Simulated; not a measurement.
# Cost against accuracy in the optics of AlAs, part 2 of 2

Settings are changed, step by step, from a base run on AlAs.

DFT, PBE, plane-wave PAW, default files, scalar-relativistic, independent-particle optical response without local fields.

So far, electronic dielectric constant ε∞, mean over x, y and z (by symmetry where fewer were run): step 2 (spectrum) 9.87.

**6. Scissors of 1.6 eV**

input.yaml reads:

```yaml
crystal:
  lattice:
    - [0.0, 2.8304, 2.8304]
    - [2.8304, 0.0, 2.8304]
    - [2.8304, 2.8304, 0.0]
  atoms:
    - { symbol: As, position: [0.75, 0.75, 0.75] }
    - { symbol: Al, position: [0.0, 0.0, 0.0] }
kpoints:
  mp_grid: { grid: [7, 7, 7] }
scf:
  occupations: { method: fixed }
hamiltonian:
  xc: pbe
  pseudopotentials: { kind: paw }
output:
  optics:
    e_range: [0, 14]
    de: 0.05
    sigma: 0.1
    scissors: 1.6
    nscf_kmesh: { grid: [8, 8, 8] }
    bands: { spectra_wanted_up_to: 14 }
```

The run is started by

```bash
$ dft run input.yaml --threads 4 --pin off --max-ram 8192MiB --backend cpu --events-out ev --progress --plain --runs-dir out
```

Numbers of over 12 decimals in the logs are rounded to 6 here.

Log:

```text
[...]
Crystal: 2 atoms, lattice volume = 45.350 Å³
Basis set: ecut = 420 eV, 893 PW (Γ)
Bands: 13, of which v1, the nominal top of the filled ones, is band 9 counted from 1 (8 counted from 0)
[...]
k-points: 20 of 343 (time reversal used)
[...]
SCF 1 converged in 7 iterations: F = -5394.598939 eV  dr2 = 9.09e-12
[...]
SCF converged after 7 iterations
Free energy (F): -5394.598939 eV
[...]
Fermi energy:    6.368549 eV
[...]
(head of the table of spectra)
# eps_inf(xx yy zz) = 7.546081 7.546081 7.546081
# eps_inf_bands = all
# eps_inf_summed_bands(xx yy zz) = 7.514409 7.514409 7.514409
# eps_inf_completed(xx yy zz) = 7.546081 7.546081 7.546081
# k_sum = mesh_cells
# eps2_relative_error = 0.0025
# eps_inf_relative_error = 0.0038
# f_sum_n_eff(xx yy zz) = 8.078671 8.078671 8.078671 of n_electrons = 18.000000
# f_sum_n_eff_momentum_only(xx yy zz) = 7.973257 7.973257 7.973257
# n_bands = 23
# n_bands_set_by = photon_energy
# valid_up_to_ev = 21.227189
# evaluated_top_ev = 60.150000
# all_electron_strengths = true
# band_completion = completed
# lanczos_steps = 6
# wanted_up_to_ev = 14.000000
# change_inside_cells = 0.0001 (estimated)
```

It took 4.4 s on 4 threads of Arm Neoverse V1, shared host; peak memory 0.53 GiB; 15 s of CPU time.

Read-outs, printed or worked out from the files:

```
electronic dielectric constant ε∞, mean over x, y and z (by symmetry where fewer were run)                                                          : 7.546
absorption onset, first axis (α over 10⁴ cm⁻¹, or the direct gap if that lies higher)                                                               : 3.667 eV
main peak of Im epsilon, first axis                                                                                                                 : 5.848 eV
photocurrent from vertical transitions in a film 500 nm thick on a perfect mirror (two passes), AM1.5G, no front reflection, all carriers collected : 0.1957 mA/cm²
least direct gap on the mesh                                                                                                                        : 3.654 eV
spectra valid up to                                                                                                                                 : 21.23 eV
```

The Im ε has structure finer than the step of the table below, so its rows give means over 0.5 eV, whole bins alone (the curve runs from 0 to 14 eV). Peaks (eV: height): base run 4.25: 43.4; scissors of 1.6 eV 5.85: 43.4.

The runs together. Im ε against photon energy; means over each step:

```tsv
photon energy (eV)	base run	scissors of 1.6 eV
1.5	0	0
2.0	0.172	0
2.5	0.979	0
3.0	6.61	0
3.5	11.5	0.0691
4.0	26.2	0.820
4.5	25.0	4.49
5.0	12.7	11.3
5.5	13.0	20.6
6.0	7.95	30.0
6.5	5.78	13.4
7.0	4.31	13.4
7.5	3.33	8.62
8.0	2.84	6.19
8.5	2.10	4.53
9.0	1.76	3.47
9.5	1.42	2.98
10.0	1.13	2.23
10.5	0.854	1.79
11.0	0.632	1.50
11.5	0.543	1.19
12.0	0.440	0.908
12.5	0.381	0.664
13.0	0.330	0.558
13.5	0.321	0.460
```

ε∞ goes from 9.87 to 7.55, the least direct gap goes from 2.05 to 3.65 eV, the onset goes from 2.13 to 3.67 eV and the main peak goes from 4.25 to 5.85 eV, at about the same cost.

**7. Scissors of 2 eV**

input.yaml: that of step 6 with these lines changed.

```diff
@@ -20,3 +20,3 @@
     sigma: 0.1
-    scissors: 1.6
+    scissors: 2.0
     nscf_kmesh: { grid: [8, 8, 8] }
```

Log:

```text
[...]
Crystal: 2 atoms, lattice volume = 45.350 Å³
Basis set: ecut = 420 eV, 893 PW (Γ)
Bands: 13, of which v1, the nominal top of the filled ones, is band 9 counted from 1 (8 counted from 0)
[...]
k-points: 20 of 343 (time reversal used)
[...]
SCF 1 converged in 7 iterations: F = -5394.598939 eV  dr2 = 9.09e-12
[...]
SCF converged after 7 iterations
Free energy (F): -5394.598939 eV
[...]
Fermi energy:    6.368549 eV
[...]
(head of the table of spectra)
# eps_inf(xx yy zz) = 7.150404 7.150404 7.150404
# eps_inf_bands = all
# eps_inf_summed_bands(xx yy zz) = 7.117271 7.117271 7.117271
# eps_inf_completed(xx yy zz) = 7.150404 7.150404 7.150404
# k_sum = mesh_cells
# eps2_relative_error = 0.0025
# eps_inf_relative_error = 0.0039
# f_sum_n_eff(xx yy zz) = 8.019956 8.019956 8.019956 of n_electrons = 18.000000
# f_sum_n_eff_momentum_only(xx yy zz) = 7.940220 7.940220 7.940220
# n_bands = 22
# n_bands_set_by = photon_energy
# valid_up_to_ev = 19.990247
# evaluated_top_ev = 60.550000
# all_electron_strengths = true
# band_completion = completed
# lanczos_steps = 6
# wanted_up_to_ev = 14.000000
# change_inside_cells = 0.0001 (estimated)
```

The job ended after 4.2 s (4 threads; peak memory 0.53 GiB).

This step gave:

| Quantity | Value |
| --- | --- |
| electronic dielectric constant ε∞, mean over x, y and z (by symmetry where fewer were run) | 7.150 |
| absorption onset, first axis (α over 10⁴ cm⁻¹, or the direct gap if that lies higher) | 4.059 eV |
| main peak of Im epsilon, first axis | 6.248 eV |
| least direct gap on the mesh | 4.054 eV |
| bands summed | 22 |
| spectra valid up to | 19.99 eV |
| electrons in the f-sum | 8.020 |

The Im ε has structure finer than the step of the table below, so its rows give means over 0.5 eV, whole bins alone (the curve runs from 0 to 14 eV). Peaks (eV: height): base run 4.25: 43.4; scissors of 2 eV 6.25: 43.4.

The runs together. Im ε against photon energy; means over each step:

```tsv
photon energy (eV)	base run	scissors of 2 eV
1.5	0	0
2.0	0.172	0
2.5	0.979	0
3.0	6.61	0
3.5	11.5	0
4.0	26.2	0.171
4.5	25.0	0.978
5.0	12.7	6.61
5.5	13.0	11.5
6.0	7.95	26.2
6.5	5.78	25.0
7.0	4.31	12.7
7.5	3.33	13.0
8.0	2.84	7.95
8.5	2.10	5.78
9.0	1.76	4.31
9.5	1.42	3.33
10.0	1.13	2.84
10.5	0.854	2.10
11.0	0.632	1.76
11.5	0.543	1.42
12.0	0.440	1.13
12.5	0.381	0.854
13.0	0.330	0.632
13.5	0.321	0.543
```

ε∞ goes from 9.87 to 7.15, the least direct gap goes from 2.05 to 4.05 eV, the onset goes from 2.13 to 4.06 eV and the main peak goes from 4.25 to 6.25 eV, at about the same cost.

**8. Runs side by side**

Times are for 4 threads of Arm Neoverse V1, shared host. The series side by side:

```tsv
no.	run	least direct gap on the mesh (eV)	absorption onset, first axis (α over 10⁴ cm⁻¹, or the direct gap if that lies higher) (eV)	electronic dielectric constant ε∞, mean over x, y and z (by symmetry where fewer were run)	main peak of Im epsilon, first axis (eV)	time	memory (GiB)
1	spectrum	2.054	2.126	9.870	4.248	4.6 s	0.54
2	scissors of 0.4 eV	2.454	2.505	9.138	4.648	4.5 s	0.54
3	scissors of 0.8 eV	2.854	2.889	8.523	5.048	4.5 s	0.54
4	scissors of 1.2 eV	3.254	3.277	7.999	5.448	4.4 s	0.53
5	scissors of 1.6 eV	3.654	3.667	7.546	5.848	4.4 s	0.53
6	scissors of 2 eV	4.054	4.059	7.150	6.248	4.2 s	0.53
```

**9. Outcome**

| Quantity | Value |
| --- | --- |
| electronic dielectric constant ε∞, mean over x, y and z (by symmetry where fewer were run) (independent particles) | 9.87 |
| absorption onset, first axis (α over 10⁴ cm⁻¹, or the direct gap if that lies higher) | 2.13 eV |
| main peak of Im epsilon, first axis | 4.25 eV |
| photocurrent from vertical transitions in a film 500 nm thick on a perfect mirror (two passes), AM1.5G, no front reflection, all carriers collected | 11.8 mA/cm² |

In words: ε∞ moves most in “scissors of 2 eV” (-28 %), “scissors of 1.6 eV” (-24 %) and “scissors of 1.2 eV” (-19 %). The absorption coefficient passes 10⁴ cm⁻¹ at 2.13 eV, inside the visible range. Across the runs of step 8 the least direct gap on the mesh runs from 2.05 eV (spectrum) to 4.05 eV (scissors of 2 eV). Excitons and phonon-assisted transitions are missing, and so are local fields; PBE gaps are as a rule too small, which pulls the onset down and ε∞ up. In the base run ε includes the program's bounded estimate of what the bands above those summed add.

[Logs are printed without paths, hosts, clocks, repeated set-up lines and the standing remarks that a program may print on its own settings, such as how far it seeks lower states.]

[Hosts, paths, dates, database ids (printed as entryN), source tags and the programs' standing remarks are cut or masked in the printed files.]
